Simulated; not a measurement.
# Na_i (void) (+1) in a 54-atom cell of BP (F-43m)

One charge state (+1) of a interstitial in BP (F-43m), run in a cell of 54 host atoms with 1 Na put in.

Main program and level: unnamed code; plane-wave PAW DFT, r2SCAN; relaxation and single points of a defect supercell at fixed charge in a uniform background.

**1. The structure**

The cell holds 55 atoms: 27 B, 27 P and 1 Na. Cell: a = 9.623 Å, b = 9.623 Å, c = 9.623 Å, α = 60.0°, β = 60.0°, γ = 60.0°. It derives from BP (space group F-43m). Nearest the centre at fractional (0.750, 0.083, 0.750): Na55 at 0.00 Å, B41 at 1.96 Å, B5 at 1.96 Å, B37 at 1.96 Å, B47 at 1.96 Å, P52 at 2.27 Å, P36 at 2.27 Å, P54 at 2.27 Å. The cell carries charge +1.

Screening for the image-charge correction: ε∞ = 9.31, ε0 = 9.42, computed on the host (DFPT, PBEsol, on the r2SCAN cell), and a cell off the functional's own equilibrium shifts the ionic part.

The cell's shortest repeat is 9.6 Å.

**2. Relaxation, r2SCAN**

Each atom starts 0.05 Å or so off its site in a random direction: a symmetric start keeps its symmetry, and would miss off-centre moves and Jahn–Teller distortions. Forces are taken on a 2×2×2 shifted mesh. The cell holds 1 electron fewer than the neutral one, with a uniform background that keeps it neutral on the whole.

Contents of qp1.relax/input.yaml:

```yaml
crystal:
  lattice:
    - [0.0, 6.80455623, 6.80455623]
    - [6.80455623, 0.0, 6.80455623]
    - [6.80455623, 6.80455623, 0.0]
  atoms:
    - { symbol: B, position: [0.0, 0.0, 0.0] }
    - { symbol: P, position: [0.25, 0.25, 0.25] }
    - { symbol: B, position: [0.0, 0.0, 0.33333333] }
    - { symbol: P, position: [0.25, 0.25, 0.58333333] }
    - { symbol: B, position: [0.0, 0.0, 0.66666667] }
    - { symbol: P, position: [0.25, 0.25, 0.91666667] }
    - { symbol: B, position: [0.0, 0.33333333, 0.0] }
    - { symbol: P, position: [0.25, 0.58333333, 0.25] }
    - { symbol: B, position: [0.0, 0.33333333, 0.33333333] }
    - { symbol: P, position: [0.25, 0.58333333, 0.58333333] }
    - { symbol: B, position: [0.0, 0.33333333, 0.66666667] }
    - { symbol: P, position: [0.25, 0.58333333, 0.91666667] }
    - { symbol: B, position: [0.0, 0.66666667, 0.0] }
    - { symbol: P, position: [0.25, 0.91666667, 0.25] }
    - { symbol: B, position: [0.0, 0.66666667, 0.33333333] }
    - { symbol: P, position: [0.25, 0.91666667, 0.58333333] }
    - { symbol: B, position: [0.0, 0.66666667, 0.66666667] }
    - { symbol: P, position: [0.25, 0.91666667, 0.91666667] }
    - { symbol: B, position: [0.33333333, 0.0, 0.0] }
    - { symbol: P, position: [0.58333333, 0.25, 0.25] }
    - { symbol: B, position: [0.33333333, 0.0, 0.33333333] }
    - { symbol: P, position: [0.58333333, 0.25, 0.58333333] }
    - { symbol: B, position: [0.33333333, 0.0, 0.66666667] }
    - { symbol: P, position: [0.58333333, 0.25, 0.91666667] }
    - { symbol: B, position: [0.33333333, 0.33333333, 0.0] }
    - { symbol: P, position: [0.58333333, 0.58333333, 0.25] }
    - { symbol: B, position: [0.33333333, 0.33333333, 0.33333333] }
    - { symbol: P, position: [0.58333333, 0.58333333, 0.58333333] }
    - { symbol: B, position: [0.33333333, 0.33333333, 0.66666667] }
    - { symbol: P, position: [0.58333333, 0.58333333, 0.91666667] }
    - { symbol: B, position: [0.33333333, 0.66666667, 0.0] }
    - { symbol: P, position: [0.58333333, 0.91666667, 0.25] }
    - { symbol: B, position: [0.33333333, 0.66666667, 0.33333333] }
    - { symbol: P, position: [0.58333333, 0.91666667, 0.58333333] }
    - { symbol: B, position: [0.33333333, 0.66666667, 0.66666667] }
    - { symbol: P, position: [0.58333333, 0.91666667, 0.91666667] }
    - { symbol: B, position: [0.66666667, 0.0, 0.0] }
    - { symbol: P, position: [0.91666667, 0.25, 0.25] }
    - { symbol: B, position: [0.66666667, 0.0, 0.33333333] }
    - { symbol: P, position: [0.91666667, 0.25, 0.58333333] }
    - { symbol: B, position: [0.66666667, 0.0, 0.66666667] }
    - { symbol: P, position: [0.91666667, 0.25, 0.91666667] }
    - { symbol: B, position: [0.66666667, 0.33333333, 0.0] }
    - { symbol: P, position: [0.91666667, 0.58333333, 0.25] }
    - { symbol: B, position: [0.66666667, 0.33333333, 0.33333333] }
    - { symbol: P, position: [0.91666667, 0.58333333, 0.58333333] }
    - { symbol: B, position: [0.66666667, 0.33333333, 0.66666667] }
    - { symbol: P, position: [0.91666667, 0.58333333, 0.91666667] }
    - { symbol: B, position: [0.66666667, 0.66666667, 0.0] }
    - { symbol: P, position: [0.91666667, 0.91666667, 0.25] }
    - { symbol: B, position: [0.66666667, 0.66666667, 0.33333333] }
    - { symbol: P, position: [0.91666667, 0.91666667, 0.58333333] }
    - { symbol: B, position: [0.66666667, 0.66666667, 0.66666667] }
    - { symbol: P, position: [0.91666667, 0.91666667, 0.91666667] }
    - { symbol: Na, position: [0.75, 0.083333, 0.75] }
  host:
    repeats: [3, 3, 3]
    atoms:
      - { symbol: B, position: [0.0, 0.0, 0.0] }
      - { symbol: P, position: [0.75, 0.75, 0.75] }
total_charge: 1
basis:
  ecutwfc: 500
  xc_grid: 2
hamiltonian:
  xc: r2scan
  pseudopotentials: { kind: paw, paw: { folder: soft_1 } }
kpoints:
  mp_grid: { grid: [2, 2, 2], shift: [0.5, 0.5, 0.5] }
scf:
  occupations: { method: fixed }
  max_iter: 60
output:
  forces: true
  charged_corrections:
    epsilon: 9.31
    static_epsilon: 9.42
    defect_position: [0.75, 0.083333, 0.75]
relax:
  f_tol: 0.02
  max_steps: 80
  random_displacement: { amplitude: 0.05, seed: 407 }
checkpoint:
  write: "../qp1.relax.run"
  compress: false
  write_wavefunctions: true
  write_every: 100000
```

Started as:

```console
$ dft run input.yaml --threads 4 --pin off --max-ram 7536MiB --backend cpu --events-out ev --progress --plain --runs-dir out
```

Numbers of over 12 decimals in the logs are rounded to 6 here.

The program printed:

```text
[... repeated set-up lines and file paths are left out, and long positions are rounded to six places ...]
Engine: dft, aarch64-unknown-linux-gnu
Pseudopotentials: kind: paw
Pseudopotential: B, paw, valence charge 3, recommended cutoff 500 eV (meta_gga), soft_1/B.paw
Pseudopotential: P, paw, valence charge 5, recommended cutoff 500 eV (meta_gga), soft_1/P.paw
Pseudopotential: Na, paw, valence charge 9, recommended cutoff 500 eV (meta_gga), soft_1/Na.paw
Functional definition: r2SCAN
  parameter k0 = 0.174
  parameter k1 = 0.065
  parameter a1 = 4.9479
  exchange = r2scan_x(k0 = k0, k1 = k1, a1 = a1)
  correlation = r2scan_c
Crystal: 55 atoms, lattice volume = 630.129 Å³
Basis set: ecut = 500 eV, 16049 PW (Γ), exchange–correlation on 144×144×144 points (8 copies of the dense FFT grid, shifted against one another)
Bands: 167, of which v1, the nominal top of the filled ones, is band 112 counted from 1 (111 counted from 0)
Symmetry: 1 space group operations
k-points: 4 of 8 (time reversal used)
Non-local potential: B, projectors of the file, l = 0: 2, l = 1: 2, l = 2: 1
Non-local potential: P, projectors of the file, l = 0: 2, l = 1: 2, l = 2: 1
Non-local potential: Na, projectors of the file, l = 0: 3, l = 1: 2, l = 2: 1
PAW form: soft (Blöchl's): semilocal exchange-correlation on the pseudo side does not see the compensation charge
PAW frozen core: B, regenerated for the run's functional (the file was generated under x = pbe(κ = 0.804, μ = 0.219515), c = pbe(β = 0.066725))
PAW frozen core: P, regenerated for the run's functional (the file was generated under x = pbe(κ = 0.804, μ = 0.219515), c = pbe(β = 0.066725))
PAW frozen core: Na, regenerated for the run's functional (the file was generated under x = pbe(κ = 0.804, μ = 0.219515), c = pbe(β = 0.066725))
PAW one-centre angular grid: B, 302 points (default); XC on 223 of its mesh's 2233 points in the sphere
PAW one-centre angular grid: P, 302 points (default); XC on 160 Gauss nodes
PAW one-centre angular grid: Na, 302 points (default); XC on 317 of its mesh's 2451 points in the sphere
Initial density: superposition of atomic densities (chi_scale 0.1, normalization cell, long waves kept (reshape's long-wave potential 0.12 eV rms))
Initial wavefunctions: pseudopotential atomic-orbital guess
Functional: x = r2scan, c = r2scan; τ floored in thin density (d = 2e-4 eV/Å³)
SCF iter   1: F=—  HF=-26254.945644 eV  |F-HF|=—  |Δ(HF+E_count)|=         —  Δρ=9.06e-2  dr2=6.50e1  dr2_τ=5.95e0  ethr=3.10e-3  ⟨swp⟩=7.5  Hψ=2558  notcnv=0  defer=209
preconditioner: auto → Resta (q_TF=auto, 2.296 Å⁻¹)  ε∞=4.5  [insulator: Δε(μ)=1.772 eV  Ē_g=11.701 eV  n_scr=136 (ndim 8)  ℏωp=21.7 eV  f_vac=0.000  ε∞_Penn≈4.5]
SCF iter   2: F=—  HF=-26242.244023 eV  |F-HF|=—  |Δ(HF+E_count)|=    1.27e1  Δρ=4.45e-2  dr2=1.33e1  dr2_τ=2.72e-1  ethr=3.10e-3  ⟨swp⟩=4.0  Hψ=1222  notcnv=0  defer=203
SCF iter   3: F=—  HF=-26240.773381 eV  |F-HF|=—  |Δ(HF+E_count)|=    1.47e0  Δρ=9.44e-3  dr2=5.97e-1  dr2_τ=1.55e-2  ethr=3.10e-3  ⟨swp⟩=3.2  Hψ=855  notcnv=0  defer=206
SCF iter   4: F=—  HF=-26240.812306 eV  |F-HF|=—  |Δ(HF+E_count)|=   3.89e-2  Δρ=1.53e-3  dr2=1.14e-2  dr2_τ=7.79e-4  ethr=2.66e-4  ⟨swp⟩=2.8  Hψ=978  notcnv=0  defer=209
SCF iter   5: F=—  HF=-26240.816441 eV  |F-HF|=—  |Δ(HF+E_count)|=   4.13e-3  Δρ=3.57e-4  dr2=8.27e-4  dr2_τ=7.39e-5  ethr=5.10e-6  ⟨swp⟩=3.0  Hψ=1003  notcnv=0  defer=212
SCF iter   6: F=—  HF=-26240.816388 eV  |F-HF|=—  |Δ(HF+E_count)|=   5.26e-5  Δρ=7.09e-5  dr2=3.17e-5  dr2_τ=3.13e-6  ethr=3.69e-7  ⟨swp⟩=2.0  Hψ=1069  notcnv=0  defer=210
SCF iter   7: F=-26240.816392 eV  HF=-26240.816393 eV  |F-HF|=2.51e-7  |Δ(HF+E_count)|=   4.33e-6  Δρ=1.20e-5  dr2=8.68e-7  dr2_τ=6.26e-8  ethr=4.46e-9  ⟨swp⟩=5.0  Hψ=2204  notcnv=0
SCF 1 converged in 7 iterations: F = -26240.816392 eV  dr2 = 8.68e-7
  greatest PAW one-centre occupation: 1.002 electrons in one spin orbital (limit 2), on the Na atom at site 54 (counted from 0), in its partial waves of l = 0
relax step   1: F+E_penalty+E_count = -26240.81639243 eV  Δ(F+E_penalty+E_count) = +0.000e0 eV  max|allowed force component| = 3.688e0 eV/Å  Δτ_max = 0.0000 Å  (7 SCF iters, dr2 threshold 1.00e-5 eV, accepted)
[... the SCF cycles and remarks between the steps are left out from here to the last step ...]
relax step   2: F+E_penalty+E_count = -26243.39015079 eV  Δ(F+E_penalty+E_count) = -2.574e0 eV  max|allowed force component| = 1.725e0 eV/Å  Δτ_max = 0.0823 Å  (5 SCF iters, dr2 threshold 1.00e-4 eV, accepted)
relax step   3: F+E_penalty+E_count = -26244.15756592 eV  Δ(F+E_penalty+E_count) = -7.674e-1 eV  max|allowed force component| = 3.193e-1 eV/Å  Δτ_max = 0.0921 Å  (5 SCF iters, dr2 threshold 1.00e-4 eV, accepted)
relax step   4: F+E_penalty+E_count = -26244.17029733 eV  Δ(F+E_penalty+E_count) = -1.273e-2 eV  max|allowed force component| = 8.401e-2 eV/Å  Δτ_max = 0.0146 Å  (4 SCF iters, dr2 threshold 6.37e-6 eV, accepted)
relax step   5: F+E_penalty+E_count = -26244.17144719 eV  Δ(F+E_penalty+E_count) = -1.150e-3 eV  max|allowed force component| = 3.129e-3 eV/Å  Δτ_max = 0.0032 Å  (4 SCF iters, dr2 threshold 4.41e-7 eV, accepted)
iter 1 solved again at ethr=3.38e-11 eV; its pass at ethr=3.10e-3 eV (dr2=7.56e-8 eV) is discarded
SCF iter   1: F=—  HF=-26244.171447 eV  |F-HF|=—  |Δ(HF+E_count)|=         —  Δρ=3.47e-6  dr2=7.57e-8  dr2_τ=3.76e-9  ethr=3.38e-11  ⟨swp⟩=1.0  Hψ=1572  notcnv=0  defer=212
SCF iter   2: F=-26244.171447 eV  HF=-26244.171447 eV  |F-HF|=5.59e-9  |Δ(HF+E_count)|=   9.92e-9  Δρ=2.15e-6  dr2=2.98e-8  dr2_τ=3.52e-10  ethr=3.38e-11  ⟨swp⟩=3.0  Hψ=1580  notcnv=0
SCF 6 converged in 2 iterations: F = -26244.171447 eV  dr2 = 2.98e-8
relax step   6: F+E_penalty+E_count = -26244.17144720 eV  Δ(F+E_penalty+E_count) = -6.799e-9 eV  max|allowed force component| = 3.130e-3 eV/Å  Δτ_max = 0.0000 Å  (2 SCF iters, accepted)
NSCF: frozen V_eff on 4 k-points
the band table was solved once a step of the walk had ended and its energy, with any forces and stress, was formed, with the checks that follow a solve (4015 applications of the Hamiltonian). They found nothing against the state; [...]
iter 1 solved again at ethr=1.33e-11 eV; its pass at ethr=3.10e-3 eV (dr2=2.98e-8 eV) is discarded
SCF iter   1: F=—  HF=-26244.171447 eV  |F-HF|=—  |Δ(HF+E_count)|=         —  Δρ=2.15e-6  dr2=2.98e-8  dr2_τ=3.52e-10  ethr=1.33e-11  ⟨swp⟩=1.0  Hψ=1868  notcnv=0
SCF iter   2: F=-26244.171447 eV  HF=-26244.171447 eV  |F-HF|=2.68e-9  |Δ(HF+E_count)|=   4.94e-9  Δρ=1.37e-6  dr2=1.25e-8  dr2_τ=1.49e-10  ethr=1.33e-11  ⟨swp⟩=3.0  Hψ=1287  notcnv=0
SCF 7 converged in 2 iterations: F = -26244.171447 eV  dr2 = 1.25e-8
NSCF: frozen V_eff on 4 k-points
the band table was solved once a step of the walk had ended and its energy, with any forces and stress, was formed, with the checks that follow a solve (2449 applications of the Hamiltonian). They found nothing against the state; [...]
SCF converged after 2 iterations
Free energy (F): -26244.171447 eV
Harris-Foulkes:  -26244.171447 eV  (|F-HF|=2.68e-9)
Internal energy: -26244.171447 eV  (E = F + TS)
E sigma→0 (E₀):  -26244.171447 eV
Fermi energy:    9.180930 eV
--- Per-component energies (eV) ---
  E_band       = 371.778147
  E_kinetic    = 3377.892342
  E_local      = -3321.823306  (includes V_loc(G=0)·N_el)
  E_nonlocal   = 1332.443157
  E_hartree    = 1112.348673
  E_xc         = -2773.085743
  E_vxc        = -2990.530546  (∫ρ·V_xc dr)
  E_paw        = -17730.160351  (= ΣΔE_a)
  E_vpaw       = -387.737159  (= ΣTr[D̂ρ^β])
  E_aug_tail   = -0.000028  (compensation charges beyond the density's cutoff)
  E_vtau       = 136.835218  (kinetic-family band-sum trace: ∫τ·v_τ [+ j·A + Jᵃ·Aᵃ] dr)
  E_ewald      = -8238.809243
  E_core_change = -2.976948  (= ΣΔE_core)
  E_smearing   = -0.000000  (= −TS)
  E_closure    = -0.000000  (closes the sum)
  E_deformation_potential = 16.610039  (in the stress; not in F)
  Σ components = -26244.171447   (vs F -26244.171447, Δ=0.00e0)
--- Forces (eV/Å), atoms counted from 1 ---
  atom   1  B      0.00092376     0.00034944     0.00085796
  atom   2  P      0.00048842     0.00126988     0.00050129
  [... 2 atoms left out ...]
  atom   5  B      0.00105177     0.00030948    -0.00226577
  [... 16 atoms left out ...]
  atom  22  P      0.00076325    -0.00259085     0.00032619
  [... 1 atom left out ...]
  atom  24  P      0.00108704    -0.00124340    -0.00013477
  [... 11 atoms left out ...]
  atom  36  P     -0.00199713    -0.00147468    -0.00234010
  atom  37  B     -0.00025554     0.00105715     0.00266334
  [... 3 atoms left out ...]
  atom  41  B     -0.00055675    -0.00000018     0.00038428
  [... 5 atoms left out ...]
  atom  47  B      0.00034012     0.00068980    -0.00070278
  [... 4 atoms left out ...]
  atom  52  P     -0.00157289    -0.00043977    -0.00045552
  [... 1 atom left out ...]
  atom  54  P     -0.00016255    -0.00056043    -0.00045257
  atom  55  Na     0.00074373     0.00313330     0.00209070
  max |Σ_I F_I| component: 7.82e-4 eV/Å
--- Charged-cell corrections in eV (Makov–Payne, q = +1.000 e, ε = 9.420) ---
  F (periodic)     = -26244.171447  (uncorrected; the corrections below are reported, never added to it)
  E_corr1          = +0.257494  (monopole, q²α_M/2εL)
  F Makov-Payne    = -26243.913953  (F + E_corr1; no measured alignment; for a localised charge, not one spread in a band: unchecked)
  no potential alignment in this run, which stands beside a crystal: run the host's input off dft write-host-input, and read the two finished runs by dft place-levels (neither reads a slab, a wire or a sheet, whose cell leaves a vacuum)
--- Band table (eV) ---
  k-point 0: bands = ["-45.0112", "-15.6423", "-15.6400", "-15.6398", [... 159 left out ...] "15.9162", "15.9164", "15.9405", "16.9131"]
  k-point 1: bands = ["-45.0112", "-15.6423", "-15.6400", "-15.6398", [... 159 left out ...] "15.8928", "15.8944", "16.0080", "16.0402"]
  [... further k-points left out ...]
--- Relaxed structure (6 steps of the walk, 6 accepted, 0 SCFs on fresh bases) ---
  F+E_penalty+E_count = -26244.17144720 eV   max|allowed force component| = 3.130e-3 eV/Å
  atoms:
    - { symbol: B, position: [0.001385, -0.000516, 0.002358] }
    - { symbol: P, position: [0.249783, 0.249701, 0.250752] }
    [... 2 atoms left out ...]
    - { symbol: B, position: [0.014577, -0.005478, 0.662438] }
    [... 16 atoms left out ...]
    - { symbol: P, position: [0.575546, 0.256806, 0.576510] }
    [... 1 atom left out ...]
    - { symbol: P, position: [0.575618, 0.256898, 0.924857] }
    [... 11 atoms left out ...]
    - { symbol: P, position: [0.575525, 0.908562, 0.924790] }
    - { symbol: B, position: [0.661457, -0.005503, 0.015570] }
    [... 3 atoms left out ...]
    - { symbol: B, position: [0.661355, -0.005617, 0.662348] }
    [... 5 atoms left out ...]
    - { symbol: B, position: [0.661489, 0.347592, 0.662447] }
    [... 4 atoms left out ...]
    - { symbol: P, position: [0.923792, 0.908575, 0.576505] }
    [... 1 atom left out ...]
    - { symbol: P, position: [0.923879, 0.908645, 0.924853] }
    - { symbol: Na, position: [0.749668, 0.082697, 0.750689] }
```

Wall time 1.9 min (4 threads of Arm Neoverse V2, shared host); peak memory 3.1 GiB.

The steps of the relaxation:

```tsv
step	energy less that of the first step (eV)	largest force component (eV/Å)
1	0.0000	3.6884
2	-2.5738	1.7254
3	-3.3412	0.3193
4	-3.3539	0.0840
5	-3.3551	0.0031
6	-3.3551	0.0031
```

The atoms that moved most (Å, from the sites as typed, ahead of the random displacement, the mean shift of all atoms taken out):

```tsv
atom	dx	dy	dz	length
B41	-0.068	-0.068	-0.068	0.118
B37	0.068	0.068	-0.067	0.117
B5	-0.067	0.068	0.068	0.117
B47	0.068	-0.067	0.068	0.117
P36	-0.001	-0.001	-0.102	0.102
P52	-0.102	-0.001	-0.001	0.102
P22	-0.001	-0.102	-0.001	0.102
P54	0.000	0.102	0.000	0.102
```

The largest force component ends at 0.0031 eV/Å, within the tolerance of 0.02 eV/Å. The energy fell by 3.36 eV, counted from the randomly displaced start.

Neighbours of Na55 at the end:

```tsv
atom	distance (Å)
B37	2.081
B47	2.081
B5	2.081
B41	2.082
P36	2.370
P22	2.370
P52	2.370
P24	2.370
P54	2.371
P40	2.371
```

(Part 1 of 2 ends here.)

[Logs are printed without paths, hosts, clocks, repeated set-up lines and the standing remarks that a program may print on its own settings, such as how far it seeks lower states.]

[Hosts, paths, dates, database ids (printed as entryN), source tags and the programs' standing remarks are cut or masked in the printed files.]

[A defect's name tells the site on which it was built; relaxed atoms can leave that site.]

[For some hosts the program warned that the k-mesh of the response run may be too coarse for force constants and the static dielectric constant; such warnings are not shown here.]
